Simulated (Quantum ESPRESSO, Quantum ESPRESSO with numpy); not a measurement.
# ZnO (zincite): pressure against V/V0, fitted and tested on a withheld row

System: ZnO (zincite), 2 Zn and 2 O in the cell, space group P6_3mc. Cell as run: a = 3.231, b = 3.231, c = 5.216 Å, angles 90.0, 90.0, 120.0°, 4 atoms. From the study “ZnO (zincite): band edges against volume”.

Method: DFT PBEsol, scalar-relativistic, plane waves, GBRV ultrasoft pseudopotentials (Quantum ESPRESSO 7.5). Settings shared by all rows: cutoff 45 Ry, 9×9×4 k-mesh. A parabola through the 5 volumes nearest rest with the conduction minimum at Γ gives dE_g/dlnV = -1.41 eV at V/V0 = 1, and the pressures give a bulk modulus of 148 GPa there, so the gap moves by 10 meV/GPa. Semilocal functionals usually give gaps that are too small, and light masses that are too light along with them.

Computed values, one withheld:

```csv
V/V0,pressure (GPa)
0.88,25.06
0.91,17.17
0.94,10.49
0.96,6.61
0.98,3.14
1,0.03
1.02,?
1.04,-5.25
1.06,-7.50
```

Fit the rows given and predict the pressure at V/V0 = 1.02.

**Law.** The bulk modulus is B = −dP/d ln V, and it changes with volume, so the pressure is fitted as a parabola in u = ln(V/0.98). In symbols, P = c0 + c1 u + c2 u², with pressure in GPa.

**Fit.** Least squares on 8 rows gives c0 = 3.1004, c1 = -163.36 and c2 = 371.857.

```csv
V/V0,u,computed,fit,computed − fit
0.88,-0.10763,25.06,24.991,0.069
0.91,-0.074108,17.17,17.249,-0.079
0.94,-0.041673,10.49,10.554,-0.064
0.96,-0.020619,6.61,6.627,-0.017
0.98,0,3.14,3.100,0.040
1,0.020203,0.03,-0.048,0.078
1.04,0.059423,-5.25,-5.294,0.044
1.06,0.078472,-7.50,-7.429,-0.071
```

At V = 0.98, where u = 0, the slope gives B = −dP/d ln V = 163 GPa. The fit crosses zero pressure at u = 0.0199, V = 0.9997.

**Prediction.** At V/V0 = 1.02, u = 0.040005, so the law predicts -2.840 GPa. The computed value is -2.76 GPa, 0.080 above the prediction. The row lies between fitted rows, so this is an interpolation. The miss is 1.3 times the rms residual of the fit, 0.061.

Wall times in the study that this comes from, which may hold more runs than are used here (Quantum ESPRESSO's pw.x, PBEsol, ZnO, 4 atoms, cutoff 45 Ry), all on 4 MPI ranks of Arm Neoverse V1, shared host:

| run | k-mesh | dense mesh | runs | wall time |
| --- | --- | --- | --- | --- |
| SCF | 6×6×4 | – | 1 | 6.6 s |
| cell relaxation | 9×9×4 | – | 10 | 20 to 88 s each |
| SCF | 9×9×4 | – | 1 | 12 s |
| states at fixed density | 18×18×8 | 18×18×8 | 9 | 15 s to 2.2 min each |
| bands at fixed density | – | – | 18 | 6.9 to 16 s each |

Each time is that of one step. Some steps read the files of earlier runs, which need not all be listed here.

[Launcher and loader lines and one remark on files are left out of these logs.]

[Logs are printed without paths, hosts, clocks, repeated set-up lines and the standing remarks that a program may print on its own settings, such as how far it seeks lower states.]

[Hosts, paths, dates, database ids (printed as entryN), source tags and the programs' standing remarks are cut or masked in the printed files.]
